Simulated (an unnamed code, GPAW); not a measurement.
# Te2Pt: what the settings do to the optical spectrum

Aim: to see which settings the spectrum of Te2Pt depends on. The cell is first relaxed with the unnamed code.

Calculated with GPAW 26.7.0; DFT, RPBE, plane-wave PAW (GPAW data sets), scalar-relativistic, RPA, optical limit.

**1. Starting point**

The cell holds 3 atoms: 1 Pt and 2 Te. Its edges and angles: a = 4.010 Å, b = 4.010 Å, c = 29.001 Å, α = 90.0°, β = 90.0°, γ = 120.0°. It derives from Te2Pt. One layer cut from layered Te2Pt. Vacuum lies along c. The height across the vacuum is the one that the program set for its solve, not the one typed.

**2. Relaxation**

The structure was built or cut out here, so it is relaxed before any spectrum is computed.

This step: DFT, RPBE, plane-wave PAW, default files, scalar-relativistic, relaxation (unnamed code).

Input file input.yaml:

```yaml
crystal:
  lattice:
    - [4.01, 0.0, 0.0]
    - [-2.005, 3.47276187, 0.0]
    - [0.0, 0.0, 18.6005]
  atoms:
    - { symbol: Pt, position: [0.33333333, 0.66666667, 0.5] }
    - { symbol: Te, position: [0.0, 0.0, 0.56990403] }
    - { symbol: Te, position: [0.66666667, 0.33333333, 0.43009597] }
  periodic: [true, true, false]
kpoints:
  mp_grid: { grid: [7, 7, 1] }
scf:
  occupations: { method: fermi_dirac, width: 0.05 }
hamiltonian:
  xc: rpbe
output:
  forces: true
  stress: true
relax:
  f_tol: 0.02
  max_steps: 50
  cell: {}
```

Started as:

```bash
> dft run input.yaml --threads 1 --pin off --max-ram 4096MiB --backend cpu --events-out ev --progress --plain --runs-dir out
```

Numbers of over 12 decimals in the logs are rounded to 6 here.

The program printed:

```text
[...]
F+E_penalty+E_count = -26515.66244195 eV   max|allowed force component| = 1.188e-2 eV/Å   (the final SCF, on the basis selected at the relaxed cell)
  cell:  # Å, volume = 413.4426 Å³
    - [4.057288, 0, 0]
    - [-2.028644, 3.513714, 0]
    - [0, 0, 29.00099964006]
  atoms:
    - { symbol: Pt, position: [0.333333, 0.666667, 0.320687] }
    - { symbol: Te, position: [4.755306544864861e-19, 9.51061308972974e-19, 0.368599] }
    - { symbol: Te, position: [0.666667, 0.333333, 0.272775] }
[key lines of the parts left out:]
SCF converged after 8 iterations
Free energy (F): -26515.662442 eV
Fermi energy:    -4.303571 eV
P = ½ c Tr σ = 0.0291 N/m
```

Wall time 28 s (1 thread of Arm Neoverse V2, shared host); peak memory 0.56 GiB.

With the open boundary the program solves in a cell lengthened to 29.0 Å along the normal; volumes below are of that cell.

The steps of the relaxation:

| step | energy less that of the first step (eV) | largest force component (eV/Å) | volume (Å³) |
| --- | --- | --- | --- |
| 1 | 0.0000 | 1.3004 | 403.86 |
| 2 | -0.0652 | 0.8717 | 410.11 |
| 3 | -0.1518 | 0.1167 | 413.04 |
| 4 | -0.1531 | 0.0121 | 413.44 |
| 5* | -0.1536 | 0.0119 | 413.44 |

Relaxation steps marked * repeat the geometry before them on a plane-wave basis chosen anew for their cell, so energy and pressure can jump there.

The run keeps the 12 symmetry operations that it works with, so distortions that break them were not tested.

| cell as run | before | after | change |
| --- | --- | --- | --- |
| a (Å) | 4.010 | 4.057 | +1.2 % |
| b (Å) | 4.010 | 4.057 | +1.2 % |

The atoms that moved most (Å, along periodic axes as changes of fractional coordinates times the final cell, across vacuum about the mean position):

| atom | dx | dy | dz | length |
| --- | --- | --- | --- | --- |
| Te2 | 0.000 | 0.000 | 0.089 | 0.089 |
| Te3 | 0.000 | 0.000 | -0.089 | 0.089 |

Final coordinates:

```xyz
3
Lattice="4.0573 0.0000 0.0000 -2.0286 3.5137 0.0000 0.0000 0.0000 29.0010" Properties=species:S:1:pos:R:3
Pt    0.0000    2.3425    9.3003
Te    0.0000    0.0000   10.6897
Te    2.0286    1.1712    7.9108
```

The relaxation ends with a largest force component of 0.012 eV/Å.

**3. Ground state**

The self-consistent density comes first; it also tells whether there is a gap, which decides the occupations and the need for a Drude term.

This step: DFT, RPBE, plane-wave PAW (GPAW data sets), scalar-relativistic, ground state (GPAW 26.7.0).

The cell differs from the one that the last finished run ended in (c 29.001 → 18.601 Å).

Input file gs.py:

```python
from ase import Atoms
from ase.dft.bandgap import bandgap
from gpaw import GPAW, PW, FermiDirac

atoms = Atoms(['Pt', 'Te', 'Te'],
              cell=[[4.05728755, 0.00000000, 0.00000000],
                    [-2.02864378, 3.51371409, 0.00000000],
                    [0.00000000, 0.00000000, 18.60050000]],
              scaled_positions=[[0.33333333, 0.66666667, 0.50000000],
                                [0.00000000, 0.00000000, 0.57470214],
                                [0.66666667, 0.33333333, 0.42529786]],
              pbc=[True, True, False])
atoms.calc = GPAW(mode=PW(400), xc='RPBE', kpts={'size': (6, 6, 1), 'gamma': True},
                  occupations=FermiDirac(0.05), maxiter=150, txt='gs.txt')
print('energy (eV)', atoms.get_potential_energy())
print('Fermi level (eV)', atoms.calc.get_fermi_level())
print('valence electrons', atoms.calc.get_number_of_electrons())
print('gap (eV)', bandgap(atoms.calc, output=None)[0])
print('direct gap (eV)', bandgap(atoms.calc, direct=True, output=None)[0])
atoms.calc.write('gs.gpw')
```

Started as:

```bash
> OMP_NUM_THREADS=1 python gs.py
```

The program printed:

```text
__  _  _
 | _ |_)|_||  |
 |__||  | ||/\| - 26.7.0

Versions:
  Python: 3.12.14
  ASE:    3.29.0
  Numpy:  2.5.5
  Scipy:  1.18.1
  Libxc:  7.0.0

Input parameters:
  mode=PW(ecut=400.0),
  kpts=MonkhorstPack(size=(6, 6, 1), gamma=True),
  maxiter=150,
  occupations=Occupations(name='fermi-dirac', width=0.05, fixmagmom=False),
  xc=XC(name='RPBE')

Diagonalizing LCAO Hamiltonian
Converting LCAO to pw mode

       TePt

[...]
|         18 |         3.485 |     0.000 |
|         19 |         3.676 |     0.000 |

Gap: 1.001 eV
Transition (v -> c):
  (s=0, k=0, n=13, [0.00, 0.00, 0.00]) -> (s=0, k=1, n=14, [0.00, 0.17, 0.00])
Direct/indirect transitions are different
Direct gap: 1.191 eV
Transition at: (s=0, k=1, n=13, [0.00, 0.17, 0.00])
vacuum-level: 3.586  # V

--- standard output ---
energy (eV) -12.673680
Fermi level (eV) -0.707168
valence electrons 28.0
gap (eV) 1.001212
direct gap (eV) 1.191456
[key lines of the parts left out:]
Converged in 15 steps
Free energy:     -12.673686
dipole moment: (-7.734228, -15.466962, -0.000520)  # |e|*Ang
```

Numbers from this step:

```
energy                 : -12.67 eV
Fermi energy           : -0.7072 eV
gap on the k-mesh      : 1.001 eV
direct gap on the mesh : 1.191 eV
electrons              : 28
```

There is a gap, 1.00 eV on this mesh (points off the mesh can give less), so no carriers' term is needed.

**4. Bands for the response**

The response needs many more empty bands than the density does.

This step: DFT, RPBE, plane-wave PAW (GPAW data sets), scalar-relativistic, bands at fixed density (GPAW 26.7.0).

Input file nscf.py:

```python
from ase.dft.bandgap import bandgap
from gpaw import GPAW, FermiDirac

calc = GPAW('gs.gpw').fixed_density(kpts={'size': (18, 18, 1), 'gamma': True}, nbands=39, convergence={'bands': 33},
                                    occupations=FermiDirac(0.001), txt='nscf.txt')
print('gap (eV)', bandgap(calc, output=None)[0])
print('direct gap (eV)', bandgap(calc, direct=True, output=None)[0])
calc.write('full.gpw', mode='all')
```

Started as:

```bash
> OMP_NUM_THREADS=1 python nscf.py
```

The program printed:

```text
Diagonalizing LCAO Hamiltonian
Converting LCAO to pw mode
convergence criteria:
- Maximum integral of absolute [eigenst]ate change: 4e-08 eV^2 / valence electron
maximum number of iterations: 150

SCF iterations
|iter     |      energy | eigst |  dens |
|iter:   1||             | +2.94 |       |
|iter:   2||             | +1.40 |       |
|iter:   3||             | +0.31 |       |
[...]
|iter:  13||             | -6.38 |       |
|iter:  14||             | -6.93 |       |
|iter:  15||             | -7.43c|       |
SCF steps: 15
  __  _  _
 | _ |_)|_||  |
 |__||  | ||/\| - 26.7.0

Versions:
  Python: 3.12.14
  ASE:    3.29.0
  Numpy:  2.5.5
  Scipy:  1.18.1
  Libxc:  7.0.0

Input parameters:
  mode=PW(ecut=400.0),
  convergence={'bands': 33},
  gpts=array([20, 20, 90]),
  kpts=MonkhorstPack(size=(18, 18, 1), gamma=True),
  maxiter=150,
  nbands=39,
  occupations=Occupations(name='fermi-dirac', width=0.001, fixmagmom=False),
  parallel={},
  xc=XC(name='RPBE')

--- standard output ---
gap (eV) 0.774003
direct gap (eV) 1.002744
```

Numbers from this step:

```
gap on the k-mesh      : 0.7740 eV
direct gap on the mesh : 1.003 eV
```

**5. Dielectric function, RPA**

Local fields let the induced charge screen the field inside the cell, which as a rule lowers ε, most along directions where the density is uneven.

This step: DFT, RPBE, plane-wave PAW (GPAW data sets), scalar-relativistic, RPA, optical limit (GPAW 26.7.0).

Input file df.py:

```python
from gpaw.response.df import DielectricFunction

df = DielectricFunction('full.gpw', frequencies={'type': 'nonlinear', 'domega0': 0.03, 'omega2': 8},
                        ecut=50,
                        eta=0.1,
                        nbands=33,
                        truncation='2D',
                        txt='df.txt')
for direction in ['x', 'z']:
    df.get_polarizability(xc='RPA', direction=direction, filename=f'df_{direction}.csv')
```

Started as:

```bash
> OMP_NUM_THREADS=1 python df.py
```

The program printed:

```text
Using integrator: PointIntegrator
NonLinearFrequencyDescriptor(from 0.000 to 65.392 eV, 498 points)
Nonperiodic BCs:  [False False  True]
Using integrator: PointIntegrator
NonLinearFrequencyDescriptor(from 0.000 to 65.392 eV, 498 points)
Nonperiodic BCs:  [False False  True]

Calculating chi0 body with:
    Ground state adapter containing:
    Number of spins: 1
    Number of kpoints: 324
    Number of irreducible kpoints: 164
    Number of completely occupied states: 14
    Number of partially occupied states: 14

    Linear response parametrization:
    q_c: [0.0, 0.0, 0.0]
[...]
Calculating chi0 optical extensions with:
    Ground state adapter containing:
    Number of spins: 1
    Number of kpoints: 324
    Number of irreducible kpoints: 164
    Number of completely occupied states: 14
    Number of partially occupied states: 14

    Linear response parametrization:
    Number of frequency points: 498
    Planewave cutoff: 50.0
    Number of bands: 33
    Number of planewaves: 219
    Broadening (eta): 0.1
Integrating chi0 head and wings.

Symmetries of q_c:
    Direct symmetries (Uq -> q): 1
    Indirect symmetries (TUq -> q): 1
In total 2 allowed symmetries.

164 groups of equivalent kpoints. 49.382716% reduction.

Integral kind: spectral function wings
```

Read-outs, printed or worked out from the files:

```
static polarisability along x : 10.23 Å
strongest absorbance peak     : 5.205 eV
peak absorbance               : 16.52 %
```

The absorbance of the free sheet, E ∥ x has structure finer than the step of the table below, so its rows give means over 0.25 eV, whole bins alone (the curve runs from 0 to 9.09 eV). Peaks (eV: height): 1.451: 11.6, 2.243: 10.4, 3.385: 10.9, 5.221: 16.5, 8.831: 7.12.

Values under the direct gap are tails of Lorentzian lines. Absorbance of the free sheet, E ∥ x against photon energy; means over each step:

| photon energy (eV) | absorbance of the free sheet, E ∥ x (%) |
| --- | --- |
| 0.25 | 0.0377 |
| 0.50 | 0.187 |
| 0.75 | 0.803 |
| 1.00 | 4.51 |
| 1.25 | 9.21 |
| 1.50 | 10.7 |
| 1.75 | 10.1 |
| 2.00 | 8.19 |
| 2.25 | 9.82 |
| 2.50 | 9.27 |
| 2.75 | 9.48 |
| 3.00 | 8.21 |
| 3.25 | 9.12 |
| 3.50 | 9.01 |
| 3.75 | 6.24 |
| 4.00 | 5.42 |
| 4.25 | 5.80 |
| 4.50 | 8.70 |
| 4.75 | 10.8 |
| 5.00 | 14.0 |
| 5.25 | 16.0 |
| 5.50 | 15.4 |
| 5.75 | 14.4 |
| 6.00 | 12.3 |
| 6.25 | 9.80 |
| 6.50 | 6.81 |
| 6.75 | 6.18 |
| 7.00 | 5.59 |
| 7.25 | 4.99 |
| 7.50 | 4.30 |
| 7.75 | 4.28 |
| 8.00 | 4.58 |
| 8.25 | 5.33 |
| 8.50 | 5.93 |
| 8.75 | 6.72 |

**6. Scissors of 0.5 eV**

A scissors shift moves all empty bands up rigidly, as a cheap stand-in for the quasiparticle correction.

Edit df.py of step 5 so:

```diff
@@ -7,4 +7,5 @@
                         truncation='2D',
+                        eshift=0.5,
                         txt='df.txt')
-for direction in ['x', 'z']:
+for direction in ['x']:
     df.get_polarizability(xc='RPA', direction=direction, filename=f'df_{direction}.csv')
```

Started as:

```bash
> OMP_NUM_THREADS=1 python df.py
```

The program printed:

```text
Using integrator: PointIntegrator
NonLinearFrequencyDescriptor(from 0.000 to 65.392 eV, 498 points)
Nonperiodic BCs:  [False False  True]
Using integrator: PointIntegrator
NonLinearFrequencyDescriptor(from 0.000 to 65.392 eV, 498 points)
Nonperiodic BCs:  [False False  True]

Calculating chi0 body with:
    Ground state adapter containing:
    Number of spins: 1
    Number of kpoints: 324
    Number of irreducible kpoints: 164
    Number of completely occupied states: 14
    Number of partially occupied states: 14

    Linear response parametrization:
    q_c: [0.0, 0.0, 0.0]
[...]
Calculating chi0 optical extensions with:
    Ground state adapter containing:
    Number of spins: 1
    Number of kpoints: 324
    Number of irreducible kpoints: 164
    Number of completely occupied states: 14
    Number of partially occupied states: 14

    Linear response parametrization:
    Number of frequency points: 498
    Planewave cutoff: 50.0
    Number of bands: 33
    Number of planewaves: 219
    Broadening (eta): 0.1
Integrating chi0 head and wings.

Symmetries of q_c:
    Direct symmetries (Uq -> q): 1
    Indirect symmetries (TUq -> q): 1
In total 2 allowed symmetries.

164 groups of equivalent kpoints. 49.382716% reduction.

Integral kind: spectral function wings
```

This step gave:

| Item | Value |
| --- | --- |
| static polarisability along x | 8.175 Å |
| strongest absorbance peak | 5.703 eV |
| peak absorbance | 17.95 % |

The absorbance of the free sheet has structure finer than the step of the table below, so its rows give means over 0.25 eV, whole bins alone (the curve runs from 0 to 9.09 eV). Peaks (eV: height): base run 1.451: 11.6, 2.243: 10.4, 3.385: 10.9, 5.221: 16.5, 8.831: 7.12; scissors of 0.5 eV 1.949: 15.1, 2.741: 12.5, 3.893: 12.6, 5.715: 17.9.

The runs together. Table of absorbance of the free sheet by photon energy; means over each step:

| photon energy (eV) | base run (%) | scissors of 0.5 eV (%) |
| --- | --- | --- |
| 0.25 | 0.0377 | 0.0142 |
| 0.50 | 0.187 | 0.0598 |
| 0.75 | 0.803 | 0.164 |
| 1.00 | 4.51 | 0.424 |
| 1.25 | 9.21 | 1.38 |
| 1.50 | 10.7 | 6.57 |
| 1.75 | 10.1 | 12.5 |
| 2.00 | 8.19 | 13.8 |
| 2.25 | 9.82 | 12.7 |
| 2.50 | 9.27 | 10.2 |
| 2.75 | 9.48 | 11.9 |
| 3.00 | 8.21 | 11.1 |
| 3.25 | 9.12 | 11.2 |
| 3.50 | 9.01 | 9.60 |
| 3.75 | 6.24 | 10.5 |
| 4.00 | 5.42 | 10.3 |
| 4.25 | 5.80 | 7.13 |
| 4.50 | 8.70 | 6.13 |
| 4.75 | 10.8 | 6.51 |
| 5.00 | 14.0 | 9.65 |
| 5.25 | 16.0 | 11.9 |
| 5.50 | 15.4 | 15.2 |
| 5.75 | 14.4 | 17.4 |
| 6.00 | 12.3 | 16.6 |
| 6.25 | 9.80 | 15.5 |
| 6.50 | 6.81 | 13.3 |
| 6.75 | 6.18 | 10.6 |
| 7.00 | 5.59 | 7.33 |
| 7.25 | 4.99 | 6.64 |
| 7.50 | 4.30 | 6.02 |
| 7.75 | 4.28 | 5.35 |
| 8.00 | 4.58 | 4.62 |
| 8.25 | 5.33 | 4.57 |
| 8.50 | 5.93 | 4.88 |
| 8.75 | 6.72 | 5.66 |

The static polarisability goes from 10.2 to 8.18 Å and the strongest peak goes from 5.21 to 5.70 eV.

**7. Fewer bands**

Transitions reach only as high as the empty bands summed, and the bands left out also lower the static response.

Edit df.py of step 6 so:

```diff
@@ -5,5 +5,4 @@
                         eta=0.1,
-                        nbands=33,
+                        nbands=20,
                         truncation='2D',
-                        eshift=0.5,
                         txt='df.txt')
```

Started as:

```bash
> OMP_NUM_THREADS=1 python df.py
```

The program printed:

```text
Using integrator: PointIntegrator
NonLinearFrequencyDescriptor(from 0.000 to 60.499 eV, 489 points)
Nonperiodic BCs:  [False False  True]
Using integrator: PointIntegrator
NonLinearFrequencyDescriptor(from 0.000 to 60.499 eV, 489 points)
Nonperiodic BCs:  [False False  True]

Calculating chi0 body with:
    Ground state adapter containing:
    Number of spins: 1
    Number of kpoints: 324
    Number of irreducible kpoints: 164
    Number of completely occupied states: 14
    Number of partially occupied states: 14

    Linear response parametrization:
    q_c: [0.0, 0.0, 0.0]
[...]
Calculating chi0 optical extensions with:
    Ground state adapter containing:
    Number of spins: 1
    Number of kpoints: 324
    Number of irreducible kpoints: 164
    Number of completely occupied states: 14
    Number of partially occupied states: 14

    Linear response parametrization:
    Number of frequency points: 489
    Planewave cutoff: 50.0
    Number of bands: 20
    Number of planewaves: 219
    Broadening (eta): 0.1
Integrating chi0 head and wings.

Symmetries of q_c:
    Direct symmetries (Uq -> q): 1
    Indirect symmetries (TUq -> q): 1
In total 2 allowed symmetries.

164 groups of equivalent kpoints. 49.382716% reduction.

Integral kind: spectral function wings
```

Numbers from this step:

- static polarisability along x: 9.909 Å
- strongest absorbance peak: 5.210 eV
- peak absorbance: 16.59 %

The runs together. Table of absorbance of the free sheet by photon energy; read off at these points:

| photon energy (eV) | base run (%) | fewer bands (%) |
| --- | --- | --- |
| 0.000 | 0 | 0 |
| 0.250 | 0.0336 | 0.0334 |
| 0.500 | 0.173 | 0.173 |
| 0.750 | 0.700 | 0.697 |
| 1.000 | 4.56 | 4.54 |
| 1.250 | 9.46 | 9.42 |
| 1.451 | 11.6 | 11.5 |
| 1.500 | 11.1 | 11.0 |
| 1.750 | 10.3 | 10.3 |
| 1.804 | 10.9 | 10.8 |
| 2.000 | 7.57 | 7.55 |
| 2.250 | 10.4 | 10.4 |
| 2.500 | 9.08 | 9.14 |
| 2.750 | 9.85 | 10.0 |
| 3.000 | 8.20 | 8.33 |
| 3.250 | 8.65 | 8.79 |
| 3.385 | 10.9 | 11.2 |
| 3.500 | 8.96 | 9.25 |
| 3.750 | 6.13 | 6.27 |
| 4.000 | 5.39 | 5.44 |
| 4.250 | 5.83 | 5.87 |
| 4.500 | 8.81 | 8.86 |
| 4.750 | 11.0 | 11.0 |
| 5.000 | 14.4 | 14.4 |
| 5.250 | 16.3 | 16.4 |
| 5.500 | 15.8 | - |
| 5.750 | 14.4 | - |
| 6.000 | 12.3 | - |
| 6.250 | 9.98 | - |
| 6.500 | 6.58 | - |
| 6.750 | 6.22 | - |
| 7.000 | 5.40 | - |
| 7.250 | 5.03 | - |
| 7.500 | 4.26 | - |
| 7.750 | 4.22 | - |
| 8.000 | 4.53 | - |
| 8.250 | 5.32 | - |
| 8.500 | 5.90 | - |
| 8.750 | 6.79 | - |
| 9.000 | 6.32 | - |

The static polarisability goes from 10.2 to 9.91 Å.

(Part 1 of 2 ends here.)

[Machine, clock and banner lines and Python warnings are left out of the logs.]

[Logs are printed without paths, hosts, clocks, repeated set-up lines and the standing remarks that a program may print on its own settings, such as how far it seeks lower states.]

[Hosts, paths, dates, database ids (printed as entryN), source tags and the programs' standing remarks are cut or masked in the printed files.]
